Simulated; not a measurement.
# V_S (site 2) in SrAl2S4 (Cccm), charge 0, part 2 of 2

Wanted: the geometry of V_S (site 2) at charge 0 in SrAl2S4 (Cccm), and the states that it brings. We take a cell of 56 host atoms with 1 S taken out.

Plane-wave PAW DFT, PBEsol; relaxation and single points of a defect supercell.

So far: The structure; Geometry, PBEsol.

## 3. Levels and charges at this geometry

Level of this step: plane-wave PAW DFT, PBEsol; single point of a neutral defect supercell on the structure relaxed with PBEsol.

Defect states can disperse in a cell of this size, so the energy is taken again at a 2×2×2 shifted mesh, on the relaxed structure. This run also reports how far each state near the gap is spread.

The sampling is now a 2×2×2 shifted mesh.

File q0.point/input.yaml:

```yaml
crystal:
  checkpoint: "../q0.relax.run"
  host: checkpoint
basis:
  ecutwfc: 420
  xc_grid: 2
hamiltonian:
  xc: pbesol
kpoints:
  mp_grid: { grid: [2, 2, 2], shift: [0.5, 0.5, 0.5] }
scf:
  occupations: { method: fermi_dirac, width: 0.01 }
  max_iter: 80
output:
  forces: true
  eigenvalues: true
  charged_corrections:
    epsilon: [5.15, 4.65, 4.64]
    static_epsilon: [9.32, 8.46, 7.92]
    defect_position: [0.417431, 0.417431, 0.832569]
  eigenstates: { localisation: true }
  populations: true
  band_densities: [{ bands: [v1, v1] }, { bands: [c1, c1] }]
  write_density: true
  write_potential: true
  volumetric_format: npy
  elf: true
checkpoint:
  read: "../q0.relax.run"
  write: "../q0.point.run"
  compress: false
  write_wavefunctions: false
  write_every: 100000
```

Run with:

```
dft run input.yaml --threads 4 --pin off --max-ram 7536MiB --backend cpu --events-out ev --progress --plain --runs-dir out
```

Numbers of over 12 decimals in the logs are rounded to 6 here.

What it wrote:

```text
[...]
crystal.checkpoint: the structure is that of <dir>, a `relax` run, at its step 6: its result, under pbesol at a charge of 0 e; 55 atoms read, 0 with a starting moment; crystal.structure_sha256 for this input is
[...]
Crystal: 55 atoms, lattice volume = 1277.713 Å³
Basis set: ecut = 420 eV, 24919 PW (Γ), exchange–correlation on 200×162×160 points (8 copies of the dense FFT grid, shifted against one another)
Bands: 212, of which v1, the nominal top of the filled ones, is band 157 counted from 1 (156 counted from 0)
Symmetry: 1 space group operations
[...]
k-points: 4 of 8 (time reversal used)
[...]
Stability of the state it starts from, as read at its close in the unpolarized treatment: not read negative (Ritz values of 1 − χ₀K, real part plus size of imaginary part, from 1.1 to 1.7, by its mixing steps under no symmetry)
[...]
iter 1 solved again at ethr=7.35e-7 eV; its pass at ethr=3.10e-3 eV (dr2=2.31e-3 eV) is discarded
[...]
SCF iter   6: F=-63841.323021 eV  HF=-63841.323021 eV  |F-HF|=1.84e-8  |Δ(HF+E_count)|=   1.75e-7  Δρ=6.20e-7  dr2=1.23e-8  ethr=3.18e-11  ⟨swp⟩=15.5  Hψ=6962  notcnv=0
SCF 1 converged in 6 iterations: F = -63841.323021 eV  dr2 = 1.23e-8
[...]
SCF converged after 6 iterations
Free energy (F): -63841.323021 eV
[...]
Internal energy: -63841.323021 eV  (E = F + TS)
E sigma→0 (E₀):  -63841.323021 eV
Fermi energy:    6.570592 eV
[...]
--- Forces (eV/Å), atoms counted from 1 ---
  atom   1  Sr    -0.00105605     0.00063036    -0.00520836
  atom   2  Sr    -0.00028070    -0.00221794    -0.01109535
  [... 3 atoms left out ...]
  atom   6  Sr    -0.00270261    -0.00070020    -0.01279879
  [... 1 atom left out ...]
  atom   8  Sr     0.00445937     0.00034849    -0.01507090
  [... 3 atoms left out ...]
  atom  12  Al     0.01727269     0.00942034     0.00656856
  [... 1 atom left out ...]
  atom  14  Al    -0.00580059    -0.00442703    -0.01569989
  [... 3 atoms left out ...]
  atom  18  Al     0.00720055    -0.01283826     0.00253818
  [... 9 atoms left out ...]
  atom  28  S      0.00311159    -0.00160271     0.00674291
  [... 1 atom left out ...]
  atom  30  S     -0.01010096     0.00486310     0.01388153
  [... 17 atoms left out ...]
  atom  48  S     -0.01967290    -0.00658402     0.02500065
  atom  49  S     -0.01316119    -0.00411694    -0.01162592
  [... 2 atoms left out ...]
  atom  52  S      0.03522177    -0.00318261     0.00890190
  [... 3 atoms left out ...]
  max |Σ_I F_I| component: 1.46e-5 eV/Å
--- Band table (eV) ---
[...]
[... further k-points left out ...]
--- Löwdin populations: 55 sites ---
  site symbol       q [e]
     0     Sr      8.3249
     1     Sr      8.3256
  [... 3 atoms left out ...]
     5     Sr      8.3162
  [... 1 atom left out ...]
     7     Sr      8.3162
  [... 3 atoms left out ...]
    11     Al      2.7404
  [... 1 atom left out ...]
    13     Al      2.7393
  [... 3 atoms left out ...]
    17     Al      2.4529
  [... 9 atoms left out ...]
    27      S      6.5783
  [... 1 atom left out ...]
    29      S      6.5780
  [... 17 atoms left out ...]
    47      S      6.5946
    48      S      6.5733
  [... 2 atoms left out ...]
    51      S      6.5742
  [... 3 atoms left out ...]
  spilling = 0.012412 (of n_electrons = 314.000000)
--- Band densities, each state counted as filled ---
  window                                       electrons  max residual (eV)  cut levels
  bands: [v1, v1]                               2.000000             3.0e-9           0
  bands: [c1, c1]                               2.000000             3.6e-4           0
```

Run time: 90 s. Hardware: 4 threads of Arm Neoverse V1, shared host; peak memory 4.7 GiB.

The column dr2 measures how far the density is from self-consistency, as an energy; F and HF (Harris–Foulkes) agree once it is small.

Under PBEsol at a 2×2×2 shifted mesh the largest force component on this structure is 0.05 eV/Å.

States next to the filling edge at the first k-point, on the run's own zero (eigenstates.tsv). The participation number counts the atoms that a state is spread over, of 55; bands count from 0.

```
spin  band  energy (eV)  occupation  participation  largest share on  share
both   151        4.007        2.00           23.6               S54   0.12
both   152        4.068        2.00           27.7               S54   0.10
both   153        4.117        2.00           25.1               S44   0.06
both   154        4.149        2.00           25.3               S37   0.06
both   155        4.186        2.00           22.3               S48   0.09
both   156        5.267        2.00            6.3              Al12   0.25
both   157        7.865        0.00           10.3              Al14   0.21
both   158        8.205        0.00           27.2              Al14   0.09
both   159        8.312        0.00           38.9               Sr8   0.06
both   160        8.343        0.00           41.3              Al19   0.05
both   161        8.386        0.00           41.0               Sr8   0.05
```

Under PBEsol at the first k-point of a 2×2×2 shifted mesh, the highest filled state is spread over 6 of 55 atoms, and the lowest empty one, 2.60 eV above it, is spread over 10 of 55 atoms.

Löwdin populations of the atoms near the centre, and their excess over far atoms of the same element, which can also hold differences between inequivalent host sites (the log counts sites from 0):

```
atom  distance from the centre (Å)  electrons  excess
Al12                          2.10      2.740   0.289
Al14                          2.10      2.739   0.288
 Sr6                          3.18      8.316  -0.009
 Sr8                          3.18      8.316  -0.009
 S49                          3.41      6.573   0.004
 S52                          3.42      6.574   0.005
 S48                          3.54      6.595   0.025
 S28                          3.67      6.578   0.009
```

Smooth density of the highest filled band in the ac plane at fractional y = 0.417, through the centre, with atoms of Sr and Al and S within 0.45 Å of it.

Ten even steps from '0' (0.00 Å⁻³) to '9' (0.15 Å⁻³), each cell a mean:
```
00000000000000000000000000000000000000000
00000000000000011111000000000000000000000
00000000000000012232100000000000000000000
00000000000000012344421000000000000000000
00000000000000011357753100000000000000000
00000000000000001247996200000000000000000
00000000000000000125897410000000000000000
00000000000000000012464100000000000000000
00000000000000000000122000000000000000000
00000000000000000000000000000000000000000
00000000000000000000000000000000000000000
00000000000000000000000000000000000000000
00000000000000000000000000000000000000000
00000000000000000000000000000000000000000
00000000000000000000000000000000000000000
00000000000000000000000000000000000000000
00000000000000000000000000000000000000000
00000000000000000000000000000000000000000
00000000000000000000000000000000000000000
00000000000000000000000000000000000000000
00000000000000000000000000000000000000000
00000000000000000000000000000000000000000
00000000000000000000000000000000000000000
00000000000000000000000000000000000000000
```
Columns run along a (14.7 Å), rows up along c (11.9 Å). Atoms in or near the plane, at fractional coordinates: Sr at (0.87, 0.13), Sr at (0.87, 0.63), Al at (0.62, 0.12), Al at (0.60, 0.64), Al at (0.13, 0.13), Al at (0.13, 0.63), S at (0.92, 0.33), S at (0.92, 0.83), S at (0.42, 0.33).

Smooth density of the lowest empty band in the ac plane at fractional y = 0.417, through the centre, with atoms of Sr and Al and S within 0.45 Å of it.

Ten steps, logarithmic in the rise over the least value, from '0' (0.000 Å⁻³) to '9' (0.086 Å⁻³), each cell a mean:
```
10012100011233455554321100000000000000111
00011210001123345555432111000000000000000
00000110000011233455543211100000000000000
00000000000000001123343221100000000000000
00000000000111112333221110000000000000000
00000000001112234567765310000000000000000
00000000000112234578997653100000111000000
00000000000011224568998665310000122000000
00000000000000112356899766420001111100000
00000011000000001234678876531011122111000
00000011100000000001234554320011122211100
00000000000000000000001222100001111110000
00000000000000000000013565421001111000000
00000000000000000000002356542100000010000
00000000000000000100000012221000000011100
00000000000000000010000000011000000010110
00000000000000001111000001122210000011111
11100000000000000111000011122221000000111
11111000000000000000000011111221011100001
12111110000000000000000001111110123210000
01111111000011100000000000000000122011000
00111111000122211000000000000000011144210
00000000001223333210000000000000000034421
10010000011233444432100000000000000012322
```
Columns run along a (14.7 Å), rows up along c (11.9 Å). Atoms in or near the plane, at fractional coordinates: Sr at (0.87, 0.13), Sr at (0.87, 0.63), Al at (0.62, 0.12), Al at (0.60, 0.64), Al at (0.13, 0.13), Al at (0.13, 0.63), S at (0.92, 0.33), S at (0.92, 0.83), S at (0.42, 0.33).

Electrostatic potential energy in the ac plane at fractional y = 0.417, through the centre, with atoms of Sr and Al and S within 0.45 Å of it. With pseudopotentials it is smooth inside the atoms' cores, unlike the true potential.

Ten even steps from '0' (-32 eV) to '9' (10 eV), each cell a mean:
```
99753589999999999999999877899999999999999
99963258999999999999999876789999998668999
99998667999999999999999998789999997201489
99999988999999999999999999999999998302127
89999999999999999999999999999999999831104
78889999999999999999988899999988788986324
76567899999999999999865568999986445789888
86444689999999999999855655799986200168999
98545458999999999999975675579998400005899
99864447899999999999997555468999740002689
99887667899999999999999876678999987424689
98877888999999999999999888889999999877789
99753589999999999999999866899999999999999
99863368999998767899999875689999998778999
99998668999998500269999998789999997301489
99999999999999611115999999999999998401127
89999999999999961101799999999999999831103
78889999999999997423688999999988788986313
76667899999999999988776678999986434789887
86444589999999999999864456899986200158999
98545458999999999999975565579998500005899
99864446899999999999997555468999851002689
99987667899999999999999865568999987534689
99877888999999999999999888888999999877889
```
Columns run along a (14.7 Å; values clipped at the 3rd and 97th percentile), rows up along c (11.9 Å). Atoms in or near the plane, at fractional coordinates: Sr at (0.87, 0.13), Sr at (0.87, 0.63), Al at (0.62, 0.12), Al at (0.60, 0.64), Al at (0.13, 0.13), Al at (0.13, 0.63), S at (0.92, 0.33), S at (0.92, 0.83), S at (0.42, 0.33).

From the caveats of place-levels on the PBEsol run of this state at a 2×2×2 shifted mesh, each cut to its opening words:

- charge 0: its displacements don't fall off away from the defect: farther atoms stand 0.016 Å off the host's places

## 4. Results

- charge: 0
- total moment: none, the run has no spin polarisation
- energy gained in the first finished relaxation of this state as set up: 0.95 eV, from the randomly displaced start
- largest displacement from the ideal sites: 0.18 Å
- atoms nearest to the centre: Al 2.10, Al 2.10, Sr 3.18, Sr 3.18, S 3.41, S 3.42 Å
- highest filled state at the first k-point: spread over 6 of 55 atoms
- lowest empty state at the first k-point: 2.60 eV above it, spread over 10 of 55 atoms

At charge 0 the cell relaxes by 0.95 eV from its start (a figure that depends in part on that start) in its first finished relaxation; after the last one (PBEsol) atoms stand up to 0.18 Å from the ideal sites; at the first k-point the highest filled state is spread over 6 of 55 atoms and the lowest empty one lies 2.60 eV above it. place-levels (PBEsol) holds charge 0 at 0 μB, and puts (+1/0) at 1.08 eV (no change of the lowest state) and (0/−1) at 3.47 eV above the valence top, with a gap of 3.80 eV. The energy fell by 0.952 eV from the randomly displaced start; against the sites as typed, Al12 ends farthest off, by 0.18 Å, once the mean shift is taken out. Limits: PBEsol makes the gap too small and tends to spread out bound carriers.

[Logs are printed without paths, hosts, clocks, repeated set-up lines and the standing remarks that a program may print on its own settings, such as how far it seeks lower states.]

[Hosts, paths, dates, database ids (printed as entryN), source tags and the programs' standing remarks are cut or masked in the printed files.]

[A defect's name tells the site on which it was built; relaxed atoms can leave that site.]

[For some hosts the program warned that the k-mesh of the response run may be too coarse for force constants and the static dielectric constant; such warnings are not shown here.]
